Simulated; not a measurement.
**Quasiparticle gap of NaNbO3 (Lueshite)**

Wanted: the gap of NaNbO3 (Lueshite) with a many-body correction, and the time that it takes.

Program: an electronic-structure code. Level of theory: LDA, then G0W0 on it, plane waves, PAW. Results are calculated unless marked as measured.

Most raw output is cut from this account.

In doubt: masses and optical values from hybrid runs of this build are listed as unsure (in some of the runs), which bears on the screening that GW takes from such a start.

### Step 1. The starting structure

The structure is trigonal, space group R3c (No. 161). The conventional cell has a = 5.486 Å, b = 5.486 Å, c = 13.730 Å, α = 90.00°, β = 90.00°, γ = 120.00°. Na has 6 O at 2.42 to 2.50 Å nearest. Nearest to Nb lie 6 O at 1.89 to 2.10 Å. O has 2 Nb at 1.89 to 2.10 Å and 2 Na at 2.42 to 2.50 Å nearest. Farther neighbours and most contacts between anions are not listed.

Geometry: measured cell, ions relaxed with LDA. The runs that relaxed it are not among those shown. The default PAW set here is soft_2. Its files were made with PBE.

### Step 2. Bands along the symmetry lines

Levels along a band path and on the mesh show where this functional puts the band edges.

This step: DFT, LDA, plane waves, PAW.

Contents of input.yaml:

```yaml
crystal:
  lattice:
    - [2.7428292764, 1.5835732211, 4.576709489]
    - [-2.7428292764, 1.5835732211, 4.576709489]
    - [0.0, -3.1671464421, 4.576709489]
  atoms:
    - { symbol: Na, position: [0.0019519153, 0.0019519153, 0.0019519153] }
    - { symbol: Na, position: [0.5019519153, 0.5019519153, 0.5019519153] }
    - { symbol: Nb, position: [0.7394924672, 0.7394924672, 0.7394924672] }
    - { symbol: Nb, position: [0.2394924672, 0.2394924672, 0.2394924672] }
    - { symbol: O, position: [0.9705623908, 0.4124732411, 0.5405199856] }
    - { symbol: O, position: [0.4124732411, 0.5405199856, 0.9705623908] }
    - { symbol: O, position: [0.5405199856, 0.9705623908, 0.4124732411] }
    - { symbol: O, position: [0.9124732411, 0.4705623908, 0.0405199856] }
    - { symbol: O, position: [0.0405199856, 0.9124732411, 0.4705623908] }
    - { symbol: O, position: [0.4705623908, 0.0405199856, 0.9124732411] }
kpoints:
  mp_grid: { grid: [6, 6, 6] }
  band_path:
    path:
      - [[0.0, 0.0, 0.0], [0.5, 0.5, 0.5], [0.75351947, 0.24648053, 0.5]]
      - [[0.5, -0.24648053, 0.24648053], [0.5, 0.0, 0.0], [0.0, 0.0, 0.0], [0.37324027, -0.37324027, 0.0]]
      - [[0.62675973, 0.0, 0.37324027], [0.5, 0.0, 0.5], [0.0, 0.0, 0.0]]
    npoints: 10
hamiltonian:
  xc: lda
scf:
  occupations: { method: fermi_dirac, width: 0.02 }
  n_extra_bands: 7
output:
  eigenvalues: true
  write_density: true
  write_potential: true
  elf: true
  volumetric_format: npy
```

Run with:

```bash
> dft run input.yaml --threads 3 --pin off --max-ram 92160MiB --backend cuda --events-out ev --progress --plain --runs-dir out --devices 1 --max-vram 13GiB  # rebuilt from the run's record
```

It took 8.6 s on 1 × NVIDIA H100 80GB HBM3 (shared by 6 runs) with 3 threads of AMD EPYC 7R13 (Zen 3), shared host; peak memory 0.96 GiB; 10 s of CPU time.

This step gave:

| Quantity | Value |
| --- | --- |
| filled bands | 40 |
| gap | 2.723 eV |
| valence top at | F |
| conduction bottom at | Γ |
| least direct gap | 2.724 eV |

Over mesh and path the gap is 2.723 eV, from k = (0.500, 0.000, 0.500) to k = Γ, and equal within 1 meV to the least direct gap at k = Γ.

The electronic bands at the labelled points (eV, zero at the top of the highest nominally filled band):

| point | band 37 | band 38 | band 39 | band 40 | band 41 | band 42 | band 43 | band 44 |
| --- | --- | --- | --- | --- | --- | --- | --- | --- |
| Γ | -0.80 | -0.11 | 0.00 | 0.00 | 2.72 | 2.72 | 3.08 | 5.37 |
| halfway | -0.86 | -0.18 | -0.17 | -0.17 | 3.31 | 3.31 | 3.38 | 5.02 |
| T | -0.65 | -0.65 | -0.47 | -0.47 | 4.15 | 4.15 | 4.43 | 4.43 |
| halfway | -0.88 | -0.88 | -0.42 | -0.42 | 3.89 | 3.89 | 4.51 | 4.51 |
| H2 | -0.89 | -0.89 | -0.41 | -0.41 | 3.67 | 3.67 | 4.62 | 4.62 |
| jump to H0 | -0.89 | -0.89 | -0.41 | -0.41 | 3.67 | 3.67 | 4.62 | 4.62 |
| halfway | -0.78 | -0.78 | -0.40 | -0.40 | 3.67 | 3.67 | 4.47 | 4.47 |
| L | -0.53 | -0.53 | -0.42 | -0.42 | 3.85 | 3.85 | 4.35 | 4.35 |
| halfway | -0.75 | -0.24 | -0.14 | -0.11 | 3.03 | 3.21 | 3.41 | 4.97 |
| Γ | -0.80 | -0.11 | 0.00 | 0.00 | 2.72 | 2.72 | 3.08 | 5.37 |
| halfway | -0.72 | -0.32 | -0.28 | -0.14 | 3.15 | 3.50 | 3.62 | 4.67 |
| S0 | -1.00 | -0.84 | -0.69 | -0.14 | 3.15 | 4.15 | 4.43 | 4.66 |
| jump to S2 | -1.00 | -0.84 | -0.69 | -0.14 | 3.15 | 4.15 | 4.43 | 4.66 |
| halfway | -1.06 | -0.99 | -0.63 | -0.03 | 2.91 | 4.30 | 4.49 | 4.72 |
| F | -1.00 | -0.99 | -0.68 | 0.00 | 2.85 | 4.35 | 4.50 | 4.75 |
| halfway | -0.73 | -0.42 | -0.40 | -0.01 | 2.83 | 3.68 | 3.74 | 4.81 |
| Γ | -0.80 | -0.11 | 0.00 | 0.00 | 2.72 | 2.72 | 3.08 | 5.37 |

Valence density in the ac plane of the conventional cell at fractional y = 0.000, with atoms of Na and Nb and O within 0.2 Å of it. It is the smooth field of the valence electrons, not physical close to the nuclei.

Ten steps, logarithmic in the rise over the least value, from '_' (0 e/Å³) to '@' (14 e/Å³), each cell a mean:
```
%%**....--**%%##++::______==%%
..______::==**++--..________..
__________..............______
____....________..--====::..__
==--::....______::==****==--==
##**==::..______..::======**##
####==::....________....--**##
++==--====--::________..::--++
....--++**++--..____..........
__..::--==--::..______________
==::____........::....____..==
@@##::____..::++**++--....++@@
%%**..____..--##%%##++::..==%%
..________..::==**++--..____..
________............__________
__..::--==--::________......__
==----++**++--..____....::::==
##**======--..________..--++##
####==::..__________....--**##
++==::....______..::====----++
..........______::==****==::..
______..________..::====::..__
==::______..::..........__..==
@@##::__::==**++--..____..++@@
```
Columns run along a (5.5 Å), rows up along c (13.7 Å), edges of the conventional cell, whose origin can differ from the input's. Atoms in or near the plane, at fractional coordinates: Na at (0.00, 0.00), Na at (0.00, 0.50), Nb at (0.00, 0.74), Nb at (0.00, 0.24), O at (0.44, 0.97), O at (0.57, 0.47).

ELF in the ac plane of the conventional cell at fractional y = 0.000, with atoms of Na and Nb and O within 0.2 Å of it. It is the smooth field of the valence electrons, not physical close to the nuclei.

Ten even steps from '_' (0.01) to '@' (0.82), each cell a mean:
```
**++..::@@@@++##@@**..____==**
::..__::**@@@@@@##==..______..
________..--==--::..::--::..__
__....::::..____--##@@@@##--__
==::::--==::__..**@@@@@@##----
##%%==..::..____==##%%##==**##
++%%++..::::..____..::::::####
++====##@@%%**..____..::..--++
__::##@@@@@@%%--__..--==--..__
__..++%%@@%%++..____..::..____
--::__::--::..--==--::____..--
==**::____::**%%@@@@%%--__++++
****::____==%%@@++%%@@++__==**
::..______::**%%@@@@%%==____..
____::----::..--==--::________
__::**%%@@%%++..____..::::..__
==--++@@@@@@%%--__..--==::::==
####==**%%%%**..____..::::##%%
++%%==..::::..____..::::::%%##
++==::....______==##%%%%++--++
__..::====::__..**@@@@@@@@==..
____..::::..__..--##%%@@##--__
--::____..--==--::..::--....--
==**::..**@@@@@@##--______++++
```
Columns run along a (5.5 Å), rows up along c (13.7 Å), edges of the conventional cell, whose origin can differ from the input's. Atoms in or near the plane, at fractional coordinates: Na at (0.00, 0.00), Na at (0.00, 0.50), Nb at (0.00, 0.74), Nb at (0.00, 0.24), O at (0.44, 0.97), O at (0.57, 0.47).

### Step 3. G0W0 on the 4×4×4 mesh

G0W0 replaces the xc potential by a self-energy built once from the orbitals of the start. Levels are corrected in the window of bands that the input names, at points of the mesh.

This step: G0W0 on LDA, plane waves, PAW.

input.yaml, the sections that differ from step 2:

```yaml
kpoints:
  mp_grid: { grid: [4, 4, 4] }
scf:
  occupations: { method: fixed }
gw:
  n_empty_bands: 654
  ecut_chi: 180.0
  qp_bands: [v3, c3]
  qp_kpoints: band_edges
  screening: { model: contour_deformation }
# crystal, hamiltonian: as in step 2
# output: removed
```

The job ended after 63 s (1 × NVIDIA H100 80GB HBM3 (shared by 6 runs) with 3 threads; peak memory 2.5 GiB; 1.8 min of CPU time).

This step gave:

| Property | Result |
| --- | --- |
| bands summed | 694 |
| RPA ε∞ on this mesh (eigenvalues) | 5.029, 5.304, 5.304 |
| plane waves in the screening matrix | 647 |
| q-points in the mesh | 64 |
| G0W0 gap over the corrected points | 4.293 eV |
| k of the valence top | 0, 0, 0 |
| k of the conduction bottom | 0, 0, 0 |
| starting gap on the mesh | 2.723 eV |
| Z at the valence top | 0.7200 |
| Z at the conduction bottom | 0.7735 |
| least direct G0W0 gap over the corrected points | 4.293 eV |

Over all 13 irreducible mesh points the G0W0 gap is 4.293 eV, direct, at k = Γ. The LDA gap of this run on the mesh is 2.723 eV. The two states that bound the G0W0 gap lie that far apart at the start, so the correction of the gap is 4.293 − 2.723 = +1.570 eV. The start of this run differs from the step before in mesh (6×6×6 and 4×4×4).

Labels follow the order of the start: v1 is the top filled band, c1 the lowest empty one; levels that stay degenerate share a row, the window can cut a multiplet, doubted levels are not marked in this list, bands outside the window were not corrected, and the list may be a part of the corrected levels. Levels before and after the correction, in eV, zero at the valence-band top of each column:

|  | conduction bottom | valence top |
| --- | --- | --- |
| Kohn-Sham | 2.72 | 0.00 |
| G0W0 | 4.29 | 0.00 |

|  | level | occupation | energy (eV) |
| --- | --- | --- | --- |
| Kohn-Sham | Γ v3 | 2 | -0.106 |
| Kohn-Sham | Γ v2-v1 | 2 | 0.000 |
| Kohn-Sham | Γ c1-c2 | 0 | 2.723 |
| Kohn-Sham | Γ c3 | 0 | 3.080 |
| G0W0 | Γ v3 | 2 | -0.118 |
| G0W0 | Γ v2-v1 | 2 | 0.000 |
| G0W0 | Γ c1-c2 | 0 | 4.293 |
| G0W0 | Γ c3 | 0 | 4.634 |

The parts of the quasiparticle energy for the two states that bound the G0W0 gap, in eV on the run's own scale (QP = start + Σx + Σc − Vxc, with Σc at the quasiparticle energy):

| edge | k | band | start | Σx | Σc | Vxc | Z | QP |
| --- | --- | --- | --- | --- | --- | --- | --- | --- |
| valence top | Γ | 39 | 6.996 | −25.710 | 4.377 | −20.841 | 0.720 | 6.503 |
| conduction bottom | Γ | 41 | 9.719 | −13.524 | −4.791 | −19.392 | 0.773 | 10.796 |

### Step 4. Spin-orbit coupling in LDA

This run has two-component orbitals with spin-orbit coupling.

This step: DFT, LDA with spin-orbit coupling, plane waves, PAW.

input.yaml, the sections that differ from step 3:

```yaml
kpoints:
  mp_grid: { grid: [6, 6, 6] }
  band_path:
    path:
      - [0.0, 0.0, 0.0]
      - [0.5, 0.5, 0.5]
      - [0.75351947, 0.24648053, 0.5]
      - [0.5, -0.24648053, 0.24648053]
      - [0.5, 0.0, 0.0]
      - [0.37324027, -0.37324027, 0.0]
      - [0.62675973, 0.0, 0.37324027]
      - [0.5, 0.0, 0.5]
    npoints: 1
scf:
  occupations: { method: fixed }
  n_extra_bands: 14
magnetization:
  noncollinear: true
  spin_orbit: true
output:
  eigenvalues: true
# crystal, hamiltonian: as in step 3
# gw: removed
```

Wall time 12 s (1 × NVIDIA H100 80GB HBM3 (shared by 6 runs) with 3 threads); peak memory 1 GiB; 23 s of CPU time.

Numbers from this step:

```yaml
gap: 2.695 eV
valence_top_at: Γ
conduction_bottom_at: Γ
least_direct_gap: 2.695 eV
```

Over mesh and listed points the gap is 2.695 eV, direct, at k = Γ. LDA+SOC against LDA: 2.695 − 2.723 = −0.028 eV. Mesh, set of files and cutoff are the same, but the valence top lies at another k point, so this need not be the shift of one pair of states. The spin-orbit run sees mesh and listed points alone, so its gap is an upper bound: the coupling can move an edge off these points, the more so as this crystal has no centre of inversion, and the change over the zone, its sign included where it is small, is not known.

### Step 5. The runs together

Each gap is the least one over the points named; times are wall times on shared hosts, not benchmarks. A G0W0 time includes the run's own self-consistent start. Runs with listed points see these and the mesh alone, so an edge that moves elsewhere is missed. Rows marked * are further runs, not shown as steps, whose inputs differ from the G0W0 step on the same start in the columns given; solver thresholds can differ too.

| level | mesh | files, cutoff | bands summed, screening | points | gap (eV) | valence top | conduction bottom | least direct gap (eV) | time |
| --- | --- | --- | --- | --- | --- | --- | --- | --- | --- |
| LDA | 6×6×6 | soft_2 PAW, 420 eV | - | mesh and path | 2.723 | (0.500, 0.000, 0.500) | Γ | 2.724 | 8.6 s |
| LDA+SOC | 6×6×6 | soft_2 PAW, 420 eV | - | mesh and listed points | 2.695 | Γ | Γ | 2.695 | 12 s |
| G0W0@LDA* | 4×4×4 | soft_2 PAW, 420 eV | 147, 54 eV | all 13 irreducible mesh points | 4.368 | Γ | Γ | 4.368 | 19 s |
| G0W0@LDA* | 4×4×4 | soft_2 PAW, 420 eV | 343, 108 eV | all 13 irreducible mesh points | 4.241 | Γ | Γ | 4.241 | 31 s |
| G0W0@LDA | 4×4×4 | soft_2 PAW, 420 eV | 694, 180 eV | all 13 irreducible mesh points | 4.293 | Γ | Γ | 4.293 | 63 s |
| G0W0@LDA* | 2×2×2 | soft_2 PAW, 420 eV | 343, 108 eV | all 4 irreducible mesh points | 4.202 | Γ | Γ | 4.202 | 9.4 s |
| G0W0@LDA* | 4×4×4 | soft_2 PAW, 420 eV | 694, 180 eV, plasmon pole | all 13 irreducible mesh points | 4.306 | Γ | Γ | 4.306 | 2 min |

### Step 6. Summary of results

| Property | Result |
| --- | --- |
| LDA gap over mesh and path | 2.723 eV, from k = (0.500, 0.000, 0.500) to k = Γ, and equal within 1 meV to the least direct gap at k = Γ |
| G0W0@LDA gap over all 13 irreducible mesh points | 4.293 eV, direct, at k = Γ |
| LDA+SOC gap over mesh and listed points | 2.695 eV |
| GW settings | 4×4×4 mesh, 654 empty bands, screening to 180 eV |
| known limits | finite bands, screening cutoff and k mesh; no spin-orbit coupling in G0W0 |

In words: Over all 13 irreducible mesh points the G0W0 gap is 4.293 eV, direct, at k = Γ. The LDA gap of this run on the mesh is 2.723 eV. The two states that bound the G0W0 gap lie that far apart at the start, so the correction of the gap is 4.293 − 2.723 = +1.570 eV. The valence state moves by 6.503 − 6.996 = −0.493 eV and the conduction state by 10.796 − 9.719 = +1.077 eV, on the run's own scale; with 147 bands the edge states move by +0.004 and +1.649 eV, so the split between the edges depends on the bands and cutoff. Both edges that LDA shows over mesh and path lie at k points where levels were corrected. G0W0 has the valence top at another k point than that. Levels at other points were not corrected, so a lower G0W0 gap elsewhere in the zone is not ruled out. From 147 bands and 54 eV to 694 bands and 180 eV the gap moves by 4.293 − 4.368 = −0.075 eV (rung by rung 4.368, 4.241, 4.293 eV); bands and screening cutoff rise together, so their parts are not told apart. The gap turns back along the series (4.368, 4.241, 4.293 eV), so no line is drawn and the limit is not known. With the 2×2×2 mesh in place of the 4×4×4 mesh and all else as in the G0W0@LDA row with 343 bands, the gap differs by 4.202 − 4.241 = −0.039 eV, and that of the start by 2.691 − 2.723 = −0.032 eV. With the plasmon pole model in place of the contour deformation model and all else as in the G0W0@LDA row with 694 bands, the gap differs by 4.306 − 4.293 = +0.013 eV. G0W0 on other starts in this series, not shown as steps and not all at these settings: 4.706 eV on HSE06 (4×4×4, soft_2 PAW, 694 bands, 180 eV) and 4.947 eV on PBE0 (4×4×4, soft_2 PAW, 694 bands, 180 eV). LDA+SOC against LDA: 2.695 − 2.723 = −0.028 eV. Mesh, set of files and cutoff are the same, but the valence top lies at another k point, so this need not be the shift of one pair of states. The spin-orbit run sees mesh and listed points alone, so its gap is an upper bound: the coupling can move an edge off these points, the more so as this crystal has no centre of inversion, and the change over the zone, its sign included where it is small, is not known. What spin-orbit coupling does to the G0W0 levels was not computed, so no sum with the G0W0 gap is formed. The G0W0 runs are scalar-relativistic. G0W0@LDA runs of this series with other atomic data on the same mesh, not shown as steps, give 4.326 eV (hard PAW, 930 eV, 1009 bands, screening to 234 eV); where bands and cutoffs differ too, the part of the files is not isolated.

[Paths, hosts, dates, memory and timing lines, banners, echoed tables and standing remarks are left out of the program output.]

[Logs are printed without paths, hosts, clocks, repeated set-up lines and the standing remarks that a program may print on its own settings, such as how far it seeks lower states.]

[Runs of the session that timed out or met a known fault of the program may be left out.]

[Cells called generated may have been cut or substituted from an entry of the Crystallography Open Database or the Materials Project.]

[Hosts, paths, dates, database ids (printed as entryN), source tags and the programs' standing remarks are cut or masked in the printed files.]

[Where an RPA ε∞ is given, it is that of the G0W0 mesh and is not shown converged in it. Names of k-points follow the symmetry that the program found, which can be lower than the space group named. Band edges on a path are those of the sampled points; other points can move an edge, and change direct to indirect where valleys lie close.]

[Hybrid gaps are those of their k-mesh and are not shown converged in it.]
